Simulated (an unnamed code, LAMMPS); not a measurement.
# Gaps and forces of liquid aqueous ZnCl2 at 298 K (333 atoms) up the ladder of functionals

Aim: see how levels and forces of liquid aqueous ZnCl2 at 298 K (333 atoms) change from semilocal to hybrid functionals, and at what cost.

Program: the unnamed code. Level of theory: Kohn-Sham DFT, PBE, PAW (set soft_2), plane waves. Results are calculated unless marked as measured.

**1. The starting structure**

The cell holds 333 atoms: 109 O, 218 H, 2 Zn and 4 Cl. Cell: a = 14.933 Å, b = 14.933 Å, c = 14.933 Å, α = 90.0°, β = 90.0°, γ = 90.0°. 109 H2O, 2 Zn2+, 4 Cl- placed at random, at 1.11 g/cm³; overlaps pushed apart, then 10 ps at 398 K with divalent ions of Li, Roberts, Chakravorty and Merz (J. Chem. Theory Comput. 9, 2733 (2013)); Joung-Cheatham ions (J. Phys. Chem. B 112, 9020 (2008)); SPC/E water (Berendsen, Grigera and Straatsma, J. Phys. Chem. 91, 6269 (1987)). Snapshot after 20 ps at 298 K and fixed volume.

Limits known from the start: The network of contacts between molecules at the start is that of the classical potential that made the cell, and needn't be the one that DFT or experiment would give. The functional has no dispersion term, which matters for the binding between molecules or layers. The density was typed from a rule of thumb and may lie off the real one at this temperature. The Brillouin zone is sampled at Γ only, in a cell whose shortest periodic width is 15 Å.

**2. The classical run that made the cell**

A classical potential makes the cell, at a small fraction of what the same run would cost in DFT.

This step: classical MD, divalent ions of Li, Roberts, Chakravorty and Merz (J. Chem. Theory Comput. 9, 2733 (2013)); Joung-Cheatham ions (J. Phys. Chem. B 112, 9020 (2008)); SPC/E water (Berendsen, Grigera and Straatsma, J. Phys. Chem. 91, 6269 (1987)) (LAMMPS 22 Jul 2025 - Update 4).

Input file in.lmp:

```
# liquid aqueous ZnCl2
units real
atom_style full
boundary p p p
bond_style harmonic
angle_style harmonic
dihedral_style opls
improper_style harmonic
special_bonds lj 0 0 0.5 coul 0 0 0.75
read_data data.lmp
neigh_modify delay 0 every 1 check yes one 4000
comm_modify cutoff 12.0
timestep 0.5
thermo_style custom step time temp pe press density
thermo_modify norm yes
# push overlapping molecules apart
pair_style soft 2.6
pair_coeff * * 0.0
variable a equal ramp(1,60)
fix ad all adapt 1 pair soft a * * v_a
velocity all create 398 87627 mom yes dist gaussian
fix lim all nve/limit 0.03
fix lan all langevin 398 398 50 87628 zero yes
thermo 1000
run 3000 post no
unfix ad
pair_style lj/cut/coul/long 9.0
pair_modify mix arithmetic tail yes
pair_coeff 1 1 0.1553 3.1660   # O
pair_coeff 2 2 0.0000 1.0000   # H
pair_coeff 3 3 0.0035 2.2736   # Zn
pair_coeff 4 4 0.0128 4.8305   # Cl
kspace_style pppm 1.0e-4
thermo 100
# [... 17 lines left out ...]
compute msd all msd com yes
thermo 5000
fix md all nvt temp 298 298 100
run 20000 post no
print "== T298: mean square displacement over the hold $(c_msd[4]:%.2f) A^2"
unfix md
uncompute msd
write_dump all custom T298.dump id type xs ys zs modify sort id
```

Started as:

```sh
lmp -in in.lmp -log none -nocite
```

Numbers of over 12 decimals in the logs are rounded to 6 here.

The program printed:

```text
LAMMPS (22 Jul 2025 - Update 4)
Reading data file ...
  orthogonal box = (0 0 0) to (14.93349 14.93349 14.93349)
  333 atoms
  orthogonal box = (0 0 0) to (14.93349 14.93349 14.93349)
  218 bonds
  109 angles
   Step          Time           Temp          PotEng         Press         Density
         0   0              398            0.21899425     9309.9453      1.1149998
      1000   500            373.77494      0.92139134     33802.92       1.1149998
      2000   1000           407.28207      0.88350192     44539.517      1.1149998
      3000   1500           348.69565      0.81480406     47207.445      1.1149998
[... 29 lines left out ...]
   Step          Time           Temp          PotEng         Press         Density
[... 4 lines left out ...]
   Step          Time           Temp          PotEng         Press         Density
[... 2 lines left out ...]
     25000   24000          288.23117     -7.5018476      1596.8742      1.1149998
     30000   29000          292.01523     -7.5729585     -142.35289      1.1149998
     35000   34000          268.65198     -7.5346251     -651.84783      1.1149998
     37000   36000          271.57062     -7.6183883     -857.15499      1.1149998
== T298: mean square displacement over the hold 21.87 A^2
```

The input also reads data.lmp (atoms, bonds and types; not printed here).

**3. Plane-wave single point**

This run is the reference for what follows, at a cutoff of 420 eV.

Input file input.yaml:

```yaml
crystal:
  lattice:
    - [14.93349, 0.0, 0.0]
    - [0.0, 14.93349, 0.0]
    - [0.0, 0.0, 14.93349]
  atoms:
    - { symbol: O, position: [0.10353, 0.74222, 0.36042] }
    - { symbol: H, position: [0.03941, 0.7235, 0.36516] }
    - { symbol: H, position: [0.11347, 0.7973, 0.39717] }
    - { symbol: O, position: [0.60322, 0.80149, 0.63787] }
    - { symbol: H, position: [0.58224, 0.78223, 0.57726] }
    - { symbol: H, position: [0.65546, 0.84286, 0.6313] }
    - { symbol: O, position: [0.97119, 0.84561, 0.034] }
    - { symbol: H, position: [0.95474, 0.82556, 0.09574] }
    - { symbol: H, position: [0.99115, 0.79282, 0.99796] }
    - { symbol: O, position: [0.02788, 0.00389, 0.99847] }
    - { symbol: H, position: [0.9949, 0.94938, 0.01912] }
    - { symbol: H, position: [0.08094, 0.98541, 0.96204] }
    - { symbol: O, position: [0.72744, 0.15311, 0.82446] }
    - { symbol: H, position: [0.77892, 0.14678, 0.86682] }
    - { symbol: H, position: [0.75055, 0.15786, 0.76179] }
    - { symbol: O, position: [0.32404, 0.7849, 0.83818] }
    - { symbol: H, position: [0.38631, 0.78287, 0.86273] }
    - { symbol: H, position: [0.31312, 0.73063, 0.8005] }
    - { symbol: O, position: [0.49629, 0.25772, 0.13919] }
    - { symbol: H, position: [0.45695, 0.20754, 0.15966] }
    - { symbol: H, position: [0.4653, 0.31613, 0.14983] }
    - { symbol: O, position: [0.67511, 0.99084, 0.46394] }
    - { symbol: H, position: [0.72229, 0.97991, 0.4177] }
    - { symbol: H, position: [0.63144, 0.94008, 0.46371] }
    - { symbol: O, position: [0.22784, 0.99727, 0.59062] }
    - { symbol: H, position: [0.23141, 0.04635, 0.63604] }
    - { symbol: H, position: [0.25739, 0.94227, 0.61482] }
    - { symbol: O, position: [0.29458, 0.4019, 0.37817] }
    - { symbol: H, position: [0.33788, 0.4484, 0.35704] }
    - { symbol: H, position: [0.25747, 0.38086, 0.32656] }
    - { symbol: O, position: [0.32075, 0.86404, 0.66066] }
    - { symbol: H, position: [0.33012, 0.8161, 0.61485] }
    [... 295 atom lines left out ...]
    - { symbol: Zn, position: [0.71418, 0.42281, 0.8063] }
    - { symbol: Zn, position: [0.78609, 0.20793, 0.21225] }
    - { symbol: Cl, position: [0.97104, 0.30117, 0.9504] }
    - { symbol: Cl, position: [0.85071, 0.47329, 0.40494] }
    - { symbol: Cl, position: [0.5807, 0.80064, 0.43451] }
    - { symbol: Cl, position: [0.83533, 0.97833, 0.33079] }
kpoints:
  mp_grid: { grid: [1, 1, 1] }
hamiltonian:
  xc: pbe
scf:
  occupations: { method: gaussian, width: 0.05 }
output:
  forces: true
  stress: true
  populations: true
  dos:
    method: { smearing: { sigma: 0.08 } }
    de: 0.1
    projected: { site_lists: { Cl: [Cl], H: [H], O: [O], Zn: [Zn] } }
  eigenvalues: true
  write_density: true
  write_potential: true
  volumetric_format: npy
```

Started as:

```sh
dft run input.yaml --threads 6 --pin off --max-ram 102400MiB --backend cuda --events-out ev --progress --plain --runs-dir out
```

The program printed:

```text
Engine: dft, x86_64-unknown-linux-gnu
Pseudopotentials: kind: paw
Pseudopotential: O, paw, valence charge 6, recommended cutoff 420 eV (normal), O.paw
Pseudopotential: H, paw, valence charge 1, recommended cutoff 420 eV (normal), H.paw
Pseudopotential: Zn, paw, valence charge 12, recommended cutoff 420 eV (normal), Zn.paw
Pseudopotential: Cl, paw, valence charge 7, recommended cutoff 420 eV (normal), Cl.paw
[... 5 lines on functional and potentials left out ...]
device memory: the entry about to start is reckoned to put 8.6 GiB on a device that reports 64.7 GiB free
GPU FFT provider: cuFFT
GPU libraries: cuBLAS 13.8.2, cuFFT 12.4.0, cuSOLVER 12.3.4
Crystal: 333 atoms, lattice volume = 3330.305 Å³
Basis set: ecut = 420 eV, 65117 PW (Γ), exchange–correlation on 200×200×200 points (8 copies of the dense FFT grid, shifted against one another)
Bands: 795, of which v1, the nominal top of the filled ones, is band 462 counted from 1 (461 counted from 0)
Symmetry: 1 space group operations
Space group: P1 (ITA 1), of the structure as read, at distance tolerance 1.5e-4 Å
k-points: 1
[... 9 lines on functional and potentials left out ...]
Initial density: superposition of atomic densities (neutral atoms: chi_scale 0, normalization atom), corrected by the library's trained network
Initial wavefunctions: pseudopotential atomic-orbital guess
GPU buffer pool allocated for 1000000 grid points (all kernels)
GPU transforms: local potential and band sums: pruned to the plane-wave sphere, on 100×100×100
Functional: x = pbe(κ = 0.804, μ = 0.219515), c = pbe(β = 0.066725)
SCF iter   1: F=—  HF=-76315.750406 eV  |F-HF|=—  |Δ(HF+E_count)|=         —  Δρ=2.99e-3  dr2=4.44e-1  ethr=1.77e-3  ⟨swp⟩=5.0  Hψ=3184  notcnv=0  defer=289
preconditioner: auto → Resta (q_TF=auto, 2.203 Å⁻¹)  ε∞=2.2  [insulator: Δε(μ)=3.812 eV  Ē_g=17.527 eV  σ=0.050 eV  W_gap=1.00  n_scr=618 (ndim 8)  ℏωp=19.6 eV  f_vac=0.261  D(μ)=0.00/eV (n_scr^D=0)  ε∞_Penn≈2.2]
SCF iter   2: F=—  HF=-76315.565452 eV  |F-HF|=—  |Δ(HF+E_count)|=   1.85e-1  Δρ=1.50e-3  dr2=1.04e-1  ethr=4.80e-5  ⟨swp⟩=2.0  Hψ=1158  notcnv=0  defer=326
SCF iter   3: F=—  HF=-76315.494548 eV  |F-HF|=—  |Δ(HF+E_count)|=   7.09e-2  Δρ=7.66e-4  dr2=2.75e-2  ethr=1.13e-5  ⟨swp⟩=2.0  Hψ=937  notcnv=0  defer=326
SCF iter   4: F=—  HF=-76315.485860 eV  |F-HF|=—  |Δ(HF+E_count)|=   8.69e-3  Δρ=2.38e-4  dr2=2.06e-3  ethr=2.97e-6  ⟨swp⟩=2.0  Hψ=929  notcnv=0  defer=326
SCF iter   5: F=—  HF=-76315.483815 eV  |F-HF|=—  |Δ(HF+E_count)|=   2.05e-3  Δρ=1.37e-4  dr2=4.51e-4  ethr=2.23e-7  ⟨swp⟩=2.0  Hψ=1154  notcnv=0  defer=326
SCF iter   6: F=—  HF=-76315.483653 eV  |F-HF|=—  |Δ(HF+E_count)|=   1.61e-4  Δρ=3.82e-5  dr2=3.80e-5  ethr=4.88e-8  ⟨swp⟩=3.0  Hψ=971  notcnv=0  defer=326
SCF iter   7: F=—  HF=-76315.482847 eV  |F-HF|=—  |Δ(HF+E_count)|=   8.07e-4  Δρ=1.46e-5  dr2=5.80e-6  ethr=4.11e-9  ⟨swp⟩=3.0  Hψ=971  notcnv=0  defer=326
SCF iter   8: F=—  HF=-76315.482849 eV  |F-HF|=—  |Δ(HF+E_count)|=   2.20e-6  Δρ=6.16e-6  dr2=1.09e-6  ethr=6.27e-10  ⟨swp⟩=3.0  Hψ=924  notcnv=0  defer=326
SCF iter   9: F=-76315.482849 eV  HF=-76315.482849 eV  |F-HF|=5.88e-9  |Δ(HF+E_count)|=   9.99e-8  Δρ=1.61e-6  dr2=7.29e-8  ethr=1.08e-11  ⟨swp⟩=18.0  Hψ=7703  notcnv=0
SCF 1 converged in 9 iterations: F = -76315.482849 eV  dr2 = 7.29e-8
  greatest PAW one-centre occupation: 0.994 electrons in one spin orbital (limit 2), on the Zn atom at site 328 (counted from 0), in its partial waves of l = 2
WARN: The input density's exchange-correlation potential varies sharply where the density is thin. Do not read a vacuum level from v_tot or v_xc, or from such a field of the output density. On a cell that repeats whose density bears no net charge and no dipole along the vacuum's axis use v_es (v_loc + v_h of the components); [...]
SCF converged after 9 iterations
Free energy (F): -76315.482849 eV
Harris-Foulkes:  -76315.482849 eV  (|F-HF|=5.88e-9)
Internal energy: -76315.482849 eV  (E = F + TS)
E sigma→0 (E₀):  -76315.482849 eV
Fermi energy:    0.289322 eV
--- Per-component energies (eV) ---
  E_band       = -8482.750363
  E_kinetic    = 22924.607565
  E_local      = -79562.999759  (includes V_loc(G=0)·N_el)
  E_nonlocal   = 6972.690008
  E_hartree    = 29663.891251
  E_xc         = -10593.606544
  E_vxc        = -13233.254006  (∫ρ·V_xc dr)
  E_paw        = -23714.225026  (= ΣΔE_a)
  E_vpaw       = -4911.611354  (= ΣTr[D̂ρ^β])
  E_aug_tail   = 0.020345  (compensation charges beyond the density's cutoff)
  E_ewald      = -22005.860689
  E_smearing   = -0.000000  (= −TS)
  E_closure    = -0.000000  (closes the sum)
  Σ components = -76315.482849   (vs F -76315.482849, Δ=0.00e0)
--- Forces (eV/Å), atoms counted from 1 ---
  atom   1  O     -0.67137364    -0.18448968     0.22084929
  atom   2  H      0.91037867     0.49435912     0.17110228
  atom   3  H     -0.19342955    -0.65852600    -0.13447110
  atom   4  O     -0.33188414     0.02477102    -1.00651453
  atom   5  H      0.83772465     0.32903359     0.52841217
  atom   6  H     -0.06413400    -0.42959629     0.16661976
  atom   7  O     -0.57562295    -0.61312208     0.47393220
  atom   8  H      0.23522223    -0.12700862    -0.98277556
  atom   9  H      0.05171292    -0.01043898     0.77853850
  atom  10  O      0.32713618     0.74345564    -0.50989270
  atom  11  H      0.84407245    -0.26146493    -0.35453100
  atom  12  H     -1.10762416     0.02696037     0.65386735
  atom  13  O      0.05757477     0.09093386    -0.41766836
  atom  14  H     -0.59550784     0.01798152    -0.91425123
[...]
atom 332  Cl    -0.11670298    -0.21498873    -0.34033060
  atom 333  Cl    -0.09099148    -1.18074564     0.17347901
  max |Σ_I F_I| component: 1.05e-4 eV/Å
--- Stress (GPa, compression-positive) ---
       -1.160930       0.015640       0.036803
        0.015640      -1.291228      -0.231826
        0.036804      -0.231826      -1.034782
  P = ⅓ Tr σ = -1.1623 GPa (-11.623 kbar)
--- Band table (eV) ---
  k-point 0: bands = ["-22.5120", "-22.1135", "-21.8284", "-21.7951", [... 779 levels ...], "11.4202", "11.4384", "11.4691", "11.4884", "11.5023", "11.5177", "11.5301", "11.5585", "11.5692", "11.5834", "11.6054", "11.6212"]
--- Löwdin populations: 333 sites ---
  site symbol       q [e]
     0      O      6.6602
     1      H      0.5946
     2      H      0.6153
[...]
332     Cl      7.4293
  spilling = 0.010573 (of n_electrons = 924.000000)
```

The job ended after 12 s (1 × NVIDIA H100 80GB HBM3 with 6 threads of AMD EPYC 7R13 (Zen 3), shared host; peak memory 1.6 GiB; 11 s of CPU time).

That memory is the host's; the program planned up to 8.6 GiB on the GPU.

The program notes that the exchange-correlation potential is rough where the density is thin.

Numbers from this run:

* free energy: -76315.4828 eV
* free energy per atom: -229.1756 eV/atom
* SCF cycles: 9
* pressure: -1.162 GPa
* r.m.s. force component: 0.578 eV/Å
* longest force: 3.642 eV/Å
* Fermi energy: 0.2893 eV
* gap (highest filled to lowest empty level): 3.552 eV
* spilling of the projection: 0.01057

The r.m.s. force component of 0.58 eV/Å and the pressure of -1.2 GPa set the scale for the differences below.

[end of part 1 of 3]

[Logs are printed without paths, hosts, clocks, repeated set-up lines and the standing remarks that a program may print on its own settings, such as how far it seeks lower states.]

[Hosts, paths, dates, database ids (printed as entryN), source tags and the programs' standing remarks are cut or masked in the printed files.]
